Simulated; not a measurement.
An input for the program (CuCl (Nantokite)):

```yaml
crystal:
  lattice:
    - [0.0, 2.70285, 2.70285]
    - [2.70285, 0.0, 2.70285]
    - [2.70285, 2.70285, 0.0]
  atoms:
    - { symbol: Cu, position: [0.0, 0.0, 0.0] }
    - { symbol: Cl, position: [0.25, 0.25, 0.25] }
  host: atoms
kpoints:
  mp_grid: { grid: [6, 6, 6] }
  band_path:
    path:
      - [0.0, 0.0, 0.0]
      - [-0.5, -0.5, 0.0]
      - [-0.375, -0.375, 0.25]
      - [-0.375, 0.0, 0.375]
      - [0.0, 0.0, 0.5]
      - [-0.5, -0.25, 0.25]
    npoints: 1
hamiltonian:
  xc:
    exchange: pbe
    correlation: pbe
    exx: { coeff: inverse_dielectric }
  pseudopotentials: { kind: paw, paw: { folder: soft_1 } }
scf:
  occupations: { method: fixed }
  n_extra_bands: 4
output:
  eigenvalues: true
```

The database entry behind the starting cell differs from later determinations by our own check (0.1 to 0.3 % short, probably kX units), so it need not match the best structure at ambient conditions.

```sh
dft run input.yaml --threads 3 --pin off --max-ram 92160MiB --backend cuda --events-out ev --progress --plain --runs-dir out --devices 1 --max-vram 13GiB
```

Question: Estimate wall time and host memory on 1 × NVIDIA H100 80GB HBM3 (shared by 6 runs) with 3 threads of AMD EPYC 7R13 (Zen 3), shared host.

It took 34 s; on shared hardware allow 17 s to 68 s. Peak host memory was 1.3 GiB. The sizes that set the cost: 749 plane waves a state, 16 irreducible k points and 18 SCF cycles.

Exact exchange couples every pair of k points and filled bands, so it costs far more than a semilocal run.

[Paths, hosts, dates, memory and timing lines, banners, echoed tables and standing remarks are left out of the program output.]

[Logs are printed without paths, hosts, clocks, repeated set-up lines and the standing remarks that a program may print on its own settings, such as how far it seeks lower states.]

[Runs of the session that timed out or met a known fault of the program may be left out.]

[Cells called generated may have been cut or substituted from an entry of the Crystallography Open Database or the Materials Project.]

[Hosts, paths, dates, database ids (printed as entryN), source tags and the programs' standing remarks are cut or masked in the printed files.]
